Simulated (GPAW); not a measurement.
# Ga2O3: what the settings do to the optical spectrum

Aim: to see which settings the spectrum of Ga2O3 depends on, and what each costs.

Method: DFT, PBE, plane-wave PAW (GPAW data sets), scalar-relativistic, RPA, optical limit, in GPAW 26.7.0.

### Step 1. Set-up

It takes space group C2/m (No. 12, monoclinic). Conventional cell: a = 12.214 Å, b = 3.037 Å, c = 5.798 Å, α = 90.00°, β = 103.83°, γ = 90.00°. Ga has 6 O at 1.94 to 2.07 Å nearest. Nearest to Ga lie 4 O at 1.83 to 1.86 Å. Nearest to O lie 3 Ga at 1.83 to 1.94 Å. Nearest to O lie 4 Ga at 1.86 to 2.07 Å. Nearest to O lie 3 Ga at 1.83 to 1.94 Å. Farther neighbours and most contacts between anions are not listed.

### Step 2. Ground state

The self-consistent density comes first; it also tells whether there is a gap, which decides the occupations and the need for a Drude term.

This step: DFT, PBE, plane-wave PAW (GPAW data sets), scalar-relativistic, ground state (GPAW 26.7.0).

Contents of gs.py:

```python
from ase import Atoms
from ase.dft.bandgap import bandgap
from gpaw import GPAW, PW, FermiDirac

atoms = Atoms(['Ga', 'Ga', 'Ga', 'Ga', 'O', 'O', 'O', 'O', 'O', 'O'],
              cell=[[6.107000000000, -1.518550000000, 0.000000000000],
                    [6.107000000000, 1.518550000000, 0.000000000000],
                    [-1.385988895900, 0.000000000000, 5.630008738000]],
              scaled_positions=[[0.341340000000, 0.341340000000, 0.685980000000],
                                [0.658660000000, 0.658660000000, 0.314020000000],
                                [0.909500000000, 0.909500000000, 0.205400000000],
                                [0.090500000000, 0.090500000000, 0.794600000000],
                                [0.504100000000, 0.504100000000, 0.743400000000],
                                [0.495900000000, 0.495900000000, 0.256600000000],
                                [0.826700000000, 0.826700000000, 0.436800000000],
                                [0.173300000000, 0.173300000000, 0.563200000000],
                                [0.835500000000, 0.835500000000, 0.890200000000],
                                [0.164500000000, 0.164500000000, 0.109800000000]],
              pbc=[True, True, True])
atoms.calc = GPAW(mode=PW(550), xc='PBE', kpts={'size': (8, 8, 4), 'gamma': True},
                  occupations=FermiDirac(0.05), maxiter=150, txt='gs.txt')
print('energy (eV)', atoms.get_potential_energy())
print('Fermi level (eV)', atoms.calc.get_fermi_level())
print('valence electrons', atoms.calc.get_number_of_electrons())
print('gap (eV)', bandgap(atoms.calc, output=None)[0])
print('direct gap (eV)', bandgap(atoms.calc, direct=True, output=None)[0])
atoms.calc.write('gs.gpw')
```

Command:

```sh
$ OMP_NUM_THREADS=1 python gs.py
```

Numbers of over 12 decimals in the logs are rounded to 6 here.

What it wrote:

```text
__  _  _
 | _ |_)|_||  |
 |__||  | ||/\| - 26.7.0

Versions:
  Python: 3.12.14
  ASE:    3.29.0
  Numpy:  2.5.5
  Scipy:  1.18.1
  Libxc:  7.0.0

Input parameters:
  mode=PW(ecut=550.0),
  kpts=MonkhorstPack(size=(8, 8, 4), gamma=True),
  maxiter=150,
  occupations=Occupations(name='fermi-dirac', width=0.05, fixmagmom=False),
  xc=XC(name='PBE')

Diagonalizing LCAO Hamiltonian
Converting LCAO to pw mode

[...]
|         31 |        14.509 |     0.000 |
|         32 |        16.313 |     0.000 |

Gap: 2.418 eV
Transition (v -> c):
  (s=0, k=77, n=23, [0.50, 0.50, 0.50]) -> (s=0, k=0, n=24, [0.00, 0.00, 0.00])
Direct/indirect transitions are different
Direct gap: 2.448 eV
Transition at: (s=0, k=0, n=23, [0.00, 0.00, 0.00])

--- standard output ---
energy (eV) -59.227774
Fermi level (eV) 6.435715
valence electrons 48.0
gap (eV) 2.418350
direct gap (eV) 2.447973
[key lines of the parts left out:]
Converged in 10 steps
Free energy:     -59.227774
dipole moment: (-0.000310, 0.000000, -0.000161)  # |e|*Ang
```

The job ended after 4.2 min (1 thread of Arm Neoverse V1, shared host; peak memory 0.38 GiB).

This step gave:

* energy: -59.2278 eV
* Fermi energy: 6.436 eV
* gap on the k-mesh: 2.418 eV
* direct gap on the mesh: 2.448 eV
* electrons: 48

There is a gap, 2.42 eV on this mesh (points off the mesh can give less), so no carriers' term is needed.

### Step 3. Bands for the response

The response needs many more empty bands than the density does.

This step: DFT, PBE, plane-wave PAW (GPAW data sets), scalar-relativistic, bands at fixed density (GPAW 26.7.0).

Contents of nscf.py:

```python
from ase.dft.bandgap import bandgap
from gpaw import GPAW, FermiDirac

calc = GPAW('gs.gpw').fixed_density(kpts={'size': (9, 9, 5), 'gamma': True}, nbands=69, convergence={'bands': 63},
                                    occupations=FermiDirac(0.001), txt='nscf.txt')
print('gap (eV)', bandgap(calc, output=None)[0])
print('direct gap (eV)', bandgap(calc, direct=True, output=None)[0])
print('top band over the Fermi level (eV)', min(calc.get_eigenvalues(kpt=k)[62] for k in range(len(calc.get_ibz_k_points()))) - calc.get_fermi_level())
calc.write('full.gpw', mode='all')
```

Command:

```sh
$ OMP_NUM_THREADS=1 python nscf.py
```

What it wrote:

```text
Diagonalizing LCAO Hamiltonian
Converting LCAO to pw mode
convergence criteria:
- Maximum integral of absolute [eigenst]ate change: 4e-08 eV^2 / valence electron
maximum number of iterations: 150

SCF iterations
|iter     |      energy | eigst |  dens |
|iter:   1||             | +3.04 |       |
|iter:   2||             | +1.78 |       |
|iter:   3||             | +0.56 |       |
[...]
|iter:  14||             | -6.78 |       |
|iter:  15||             | -7.16 |       |
|iter:  16||             | -7.49c|       |
SCF steps: 16
  __  _  _
 | _ |_)|_||  |
 |__||  | ||/\| - 26.7.0

Versions:
  Python: 3.12.14
  ASE:    3.29.0
  Numpy:  2.5.5
  Scipy:  1.18.1
  Libxc:  7.0.0

Input parameters:
  mode=PW(ecut=550.0),
  convergence={'bands': 63},
  gpts=array([35, 35, 32]),
  kpts=MonkhorstPack(size=(9, 9, 5), gamma=True),
  maxiter=150,
  nbands=69,
  occupations=Occupations(name='fermi-dirac', width=0.001, fixmagmom=False),
  parallel={},
  xc=XC(name='PBE')

--- standard output ---
gap (eV) 2.421117
direct gap (eV) 2.447973
top band over the Fermi level (eV) 23.102223
```

It took 17 min on 1 thread; peak memory 0.75 GiB.

Numbers from this step:

- gap on the k-mesh: 2.421 eV

### Step 4. Dielectric function, RPA

Transitions between filled and empty bands, summed over the zone, give the optical response, so mesh, band count and broadening shape it.

The induced potential is part of this response.

This step: DFT, PBE, plane-wave PAW (GPAW data sets), scalar-relativistic, RPA, optical limit (GPAW 26.7.0).

Contents of df.py:

```python
from gpaw.response.df import DielectricFunction

df = DielectricFunction('full.gpw', frequencies={'type': 'nonlinear', 'domega0': 0.03, 'omega2': 8},
                        ecut=50,
                        eta=0.12,
                        nbands=63,
                        txt='df.txt')
for direction in ['x', 'y', 'z']:
    df.get_dielectric_function(xc='RPA', direction=direction, filename=f'df_{direction}.csv')
```

Command:

```sh
$ OMP_NUM_THREADS=1 python df.py
```

What it wrote:

```text
Using integrator: PointIntegrator
NonLinearFrequencyDescriptor(from 0.000 to 45.517 eV, 453 points)
Nonperiodic BCs:  [False False False]
Using integrator: PointIntegrator
NonLinearFrequencyDescriptor(from 0.000 to 45.517 eV, 453 points)
Nonperiodic BCs:  [False False False]

Calculating chi0 body with:
    Ground state adapter containing:
    Number of spins: 1
    Number of kpoints: 405
    Number of irreducible kpoints: 115
    Number of completely occupied states: 24
    Number of partially occupied states: 24

    Linear response parametrization:
    q_c: [0.0, 0.0, 0.0]
[...]
Calculating chi0 optical extensions with:
    Ground state adapter containing:
    Number of spins: 1
    Number of kpoints: 405
    Number of irreducible kpoints: 115
    Number of completely occupied states: 24
    Number of partially occupied states: 24

    Linear response parametrization:
    Number of frequency points: 453
    Planewave cutoff: 50.0
    Number of bands: 63
    Number of planewaves: 83
    Broadening (eta): 0.12
Integrating chi0 head and wings.

Symmetries of q_c:
    Direct symmetries (Uq -> q): 4
    Indirect symmetries (TUq -> q): 0
In total 4 allowed symmetries.

115 groups of equivalent kpoints. 71.604938% reduction.

Integral kind: spectral function wings
```

Wall time 3.3 min (1 thread); peak memory 0.43 GiB.

Numbers from this step:

| Property | Result |
| --- | --- |
| electronic dielectric constant ε∞, mean over x, y and z (by symmetry where fewer were run) | 3.775 |

Sum at mesh points, not converged in k; values under the direct gap are tails of Lorentzian lines. The Im ε by photon energy; read off at these points:

```csv
photon energy (eV),E ∥ x,E ∥ y,E ∥ z
0.00,0,0,0
0.50,0.00678,0.00571,0.00765
1.00,0.0147,0.0120,0.0169
1.50,0.0261,0.0200,0.0314
2.00,0.0493,0.0315,0.0702
2.50,0.185,0.0532,0.445
3.00,0.466,0.151,0.470
3.50,1.19,0.568,0.856
3.89,1.33,0.904,1.26
4.00,1.22,0.865,1.14
4.50,1.08,1.16,1.48
5.00,1.63,1.67,1.53
5.12,1.70,1.70,1.47
5.50,1.44,1.72,1.51
6.00,1.71,1.89,1.74
6.50,2.05,2.25,2.16
6.93,2.79,2.29,3.12
7.00,2.73,2.34,3.14
7.44,2.95,2.63,4.44
7.50,2.89,2.67,4.52
8.00,2.71,3.18,3.52
8.50,3.15,3.45,2.97
8.89,3.30,3.93,3.05
9.00,3.25,3.96,3.03
9.50,3.23,4.30,3.27
10.00,3.14,4.36,3.21
10.50,3.04,5.04,3.06
11.00,2.82,3.72,2.47
11.50,2.60,2.90,2.59
12.00,2.41,2.84,2.47
12.50,2.57,3.37,2.56
13.00,2.53,2.91,2.57
13.50,2.55,2.74,2.71
```

The Im ε (E ∥ x) has its highest peak at 8.89 eV. 

### Step 5. Scissors of 0.25 eV

The gap is opened by hand; the transitions move up and the static response falls.

df.py: that of step 4 with these lines changed.

```diff
@@ -6,2 +6,3 @@
                         nbands=63,
+                        eshift=0.25,
                         txt='df.txt')
```

Command:

```sh
$ OMP_NUM_THREADS=1 python df.py
```

What it wrote:

```text
Using integrator: PointIntegrator
NonLinearFrequencyDescriptor(from 0.000 to 45.517 eV, 453 points)
Nonperiodic BCs:  [False False False]
Using integrator: PointIntegrator
NonLinearFrequencyDescriptor(from 0.000 to 45.517 eV, 453 points)
Nonperiodic BCs:  [False False False]

Calculating chi0 body with:
    Ground state adapter containing:
    Number of spins: 1
    Number of kpoints: 405
    Number of irreducible kpoints: 115
    Number of completely occupied states: 24
    Number of partially occupied states: 24

    Linear response parametrization:
    q_c: [0.0, 0.0, 0.0]
[...]
Calculating chi0 optical extensions with:
    Ground state adapter containing:
    Number of spins: 1
    Number of kpoints: 405
    Number of irreducible kpoints: 115
    Number of completely occupied states: 24
    Number of partially occupied states: 24

    Linear response parametrization:
    Number of frequency points: 453
    Planewave cutoff: 50.0
    Number of bands: 63
    Number of planewaves: 83
    Broadening (eta): 0.12
Integrating chi0 head and wings.

Symmetries of q_c:
    Direct symmetries (Uq -> q): 4
    Indirect symmetries (TUq -> q): 0
In total 4 allowed symmetries.

115 groups of equivalent kpoints. 71.604938% reduction.

Integral kind: spectral function wings
```

The job ended after 3.1 min (1 thread; peak memory 0.43 GiB).

Numbers from this step:

| Item | Value |
| --- | --- |
| electronic dielectric constant ε∞, mean over x, y and z (by symmetry where fewer were run) | 3.694 |

The runs together, line E ∥ x. Im ε, E ∥ x against photon energy; read off at these points:

```csv
photon energy (eV),base run,scissors of 0.25 eV
0.00,0,0
0.50,0.00678,0.00581
1.00,0.0147,0.0125
1.50,0.0261,0.0213
2.00,0.0493,0.0363
2.50,0.185,0.0828
3.00,0.466,0.420
3.50,1.19,0.701
3.89,1.33,0.965
4.00,1.22,1.04
4.50,1.08,0.987
5.00,1.63,1.07
5.12,1.70,1.29
5.50,1.44,1.56
6.00,1.71,1.56
6.50,2.05,1.81
6.93,2.79,2.44
7.00,2.73,2.61
7.44,2.95,2.50
7.50,2.89,2.59
8.00,2.71,2.74
8.50,3.15,2.96
8.89,3.30,3.11
9.00,3.25,3.23
9.15,3.26,3.30
9.50,3.23,3.29
10.00,3.14,3.17
10.50,3.04,2.96
11.00,2.82,2.87
11.50,2.60,2.66
12.00,2.41,2.44
12.50,2.57,2.61
13.00,2.53,2.44
13.50,2.55,2.51
```

ε∞ goes from 3.78 to 3.69, at about the same cost with the bands' step included (this step alone took 3.1 min, against 3.3 min).

### Step 6. Scissors of 0.5 eV

A scissors shift moves all empty bands up rigidly, as a cheap stand-in for the quasiparticle correction.

df.py: that of step 5 with these lines changed.

```diff
@@ -6,3 +6,3 @@
                         nbands=63,
-                        eshift=0.25,
+                        eshift=0.5,
                         txt='df.txt')
```

Command:

```sh
$ OMP_NUM_THREADS=1 python df.py
```

What it wrote:

```text
Using integrator: PointIntegrator
NonLinearFrequencyDescriptor(from 0.000 to 45.517 eV, 453 points)
Nonperiodic BCs:  [False False False]
Using integrator: PointIntegrator
NonLinearFrequencyDescriptor(from 0.000 to 45.517 eV, 453 points)
Nonperiodic BCs:  [False False False]

Calculating chi0 body with:
    Ground state adapter containing:
    Number of spins: 1
    Number of kpoints: 405
    Number of irreducible kpoints: 115
    Number of completely occupied states: 24
    Number of partially occupied states: 24

    Linear response parametrization:
    q_c: [0.0, 0.0, 0.0]
[...]
Calculating chi0 optical extensions with:
    Ground state adapter containing:
    Number of spins: 1
    Number of kpoints: 405
    Number of irreducible kpoints: 115
    Number of completely occupied states: 24
    Number of partially occupied states: 24

    Linear response parametrization:
    Number of frequency points: 453
    Planewave cutoff: 50.0
    Number of bands: 63
    Number of planewaves: 83
    Broadening (eta): 0.12
Integrating chi0 head and wings.

Symmetries of q_c:
    Direct symmetries (Uq -> q): 4
    Indirect symmetries (TUq -> q): 0
In total 4 allowed symmetries.

115 groups of equivalent kpoints. 71.604938% reduction.

Integral kind: spectral function wings
```

Run time: 3.1 min. Hardware: 1 thread; peak memory 0.43 GiB.

Numbers from this step:

* electronic dielectric constant ε∞, mean over x, y and z (by symmetry where fewer were run): 3.618

The runs together, line E ∥ x. Table of Im ε, E ∥ x by photon energy; read off at these points:

```csv
photon energy (eV),base run,scissors of 0.5 eV
0.000,0,0
0.250,0.00332,0.00249
0.500,0.00678,0.00505
0.750,0.0105,0.00776
1.000,0.0147,0.0107
1.250,0.0198,0.0140
1.500,0.0261,0.0179
1.750,0.0350,0.0226
2.000,0.0493,0.0287
2.250,0.0818,0.0373
2.500,0.185,0.0514
2.750,0.418,0.0838
3.000,0.466,0.187
3.250,0.700,0.423
3.500,1.19,0.468
3.750,1.04,0.702
3.893,1.33,1.02
4.000,1.22,1.19
4.250,0.981,1.03
4.500,1.08,1.22
4.750,1.07,0.981
5.000,1.63,1.08
5.125,1.70,1.07
5.250,1.56,1.07
5.500,1.44,1.63
5.750,1.55,1.56
6.000,1.71,1.44
6.250,1.81,1.56
6.500,2.05,1.72
6.750,2.61,1.81
6.930,2.79,1.94
7.000,2.73,2.05
7.250,2.59,2.61
7.438,2.95,2.78
7.500,2.89,2.74
7.750,2.74,2.59
8.000,2.71,2.89
8.250,2.96,2.74
8.500,3.15,2.71
8.750,3.23,2.96
8.895,3.30,3.19
9.000,3.25,3.15
9.250,3.29,3.23
9.350,3.28,3.30
9.500,3.23,3.25
9.750,3.16,3.29
10.000,3.14,3.23
10.250,2.94,3.17
10.500,3.04,3.15
10.750,2.87,2.95
11.000,2.82,3.05
11.250,2.66,2.88
11.500,2.60,2.82
11.750,2.43,2.66
12.000,2.41,2.60
12.250,2.61,2.43
12.500,2.57,2.41
12.750,2.44,2.61
13.000,2.53,2.57
13.250,2.51,2.44
13.500,2.55,2.53
13.750,2.55,2.52
```

ε∞ goes from 3.78 to 3.62, at about the same cost with the bands' step included (this step alone took 3.1 min, against 3.3 min).

### Step 7. Scissors of 0.75 eV

df.py: that of step 6 with these lines changed.

```diff
@@ -6,3 +6,3 @@
                         nbands=63,
-                        eshift=0.5,
+                        eshift=0.75,
                         txt='df.txt')
```

Command:

```sh
$ OMP_NUM_THREADS=1 python df.py
```

What it wrote:

```text
Using integrator: PointIntegrator
NonLinearFrequencyDescriptor(from 0.000 to 45.517 eV, 453 points)
Nonperiodic BCs:  [False False False]
Using integrator: PointIntegrator
NonLinearFrequencyDescriptor(from 0.000 to 45.517 eV, 453 points)
Nonperiodic BCs:  [False False False]

Calculating chi0 body with:
    Ground state adapter containing:
    Number of spins: 1
    Number of kpoints: 405
    Number of irreducible kpoints: 115
    Number of completely occupied states: 24
    Number of partially occupied states: 24

    Linear response parametrization:
    q_c: [0.0, 0.0, 0.0]
[...]
Calculating chi0 optical extensions with:
    Ground state adapter containing:
    Number of spins: 1
    Number of kpoints: 405
    Number of irreducible kpoints: 115
    Number of completely occupied states: 24
    Number of partially occupied states: 24

    Linear response parametrization:
    Number of frequency points: 453
    Planewave cutoff: 50.0
    Number of bands: 63
    Number of planewaves: 83
    Broadening (eta): 0.12
Integrating chi0 head and wings.

Symmetries of q_c:
    Direct symmetries (Uq -> q): 4
    Indirect symmetries (TUq -> q): 0
In total 4 allowed symmetries.

115 groups of equivalent kpoints. 71.604938% reduction.

Integral kind: spectral function wings
```

Run time: 3.2 min. Hardware: 1 thread; peak memory 0.43 GiB.

This step gave:

* electronic dielectric constant ε∞, mean over x, y and z (by symmetry where fewer were run): 3.548

The runs together, line E ∥ x. Im ε, E ∥ x against photon energy; read off at these points:

```csv
photon energy (eV),base run,scissors of 0.75 eV
0.000,0,0
0.250,0.00332,0.00219
0.500,0.00678,0.00444
0.750,0.0105,0.00679
1.000,0.0147,0.00932
1.250,0.0198,0.0121
1.500,0.0261,0.0153
1.750,0.0350,0.0191
2.000,0.0493,0.0237
2.250,0.0818,0.0297
2.500,0.185,0.0382
2.750,0.418,0.0522
3.000,0.466,0.0846
3.250,0.700,0.187
3.500,1.19,0.422
3.750,1.04,0.468
3.893,1.33,0.608
4.000,1.22,0.702
4.250,0.981,1.21
4.500,1.08,1.04
4.750,1.07,1.22
5.000,1.63,0.987
5.125,1.70,0.953
5.250,1.56,1.08
5.500,1.44,1.07
5.750,1.55,1.63
6.000,1.71,1.56
6.250,1.81,1.44
6.500,2.05,1.55
6.750,2.61,1.71
6.930,2.79,1.76
7.000,2.73,1.81
7.250,2.59,2.05
7.438,2.95,2.47
7.500,2.89,2.61
7.750,2.74,2.73
8.000,2.71,2.60
8.250,2.96,2.89
8.500,3.15,2.74
8.750,3.23,2.71
8.895,3.30,2.82
9.000,3.25,2.96
9.250,3.29,3.15
9.500,3.23,3.23
9.617,3.21,3.31
9.750,3.16,3.25
10.000,3.14,3.29
10.250,2.94,3.23
10.500,3.04,3.18
10.750,2.87,3.14
11.000,2.82,2.96
11.250,2.66,3.05
11.500,2.60,2.88
11.750,2.43,2.82
12.000,2.41,2.66
12.250,2.61,2.60
12.500,2.57,2.43
12.750,2.44,2.41
13.000,2.53,2.62
13.250,2.51,2.57
13.500,2.55,2.45
13.750,2.55,2.53
```

ε∞ goes from 3.78 to 3.55, at about the same cost with the bands' step included (this step alone took 3.2 min, against 3.3 min).

[end of part 1 of 2]

[Machine, clock and banner lines and Python warnings are left out of the logs.]

[Logs are printed without paths, hosts, clocks, repeated set-up lines and the standing remarks that a program may print on its own settings, such as how far it seeks lower states.]

[Hosts, paths, dates, database ids (printed as entryN), source tags and the programs' standing remarks are cut or masked in the printed files.]
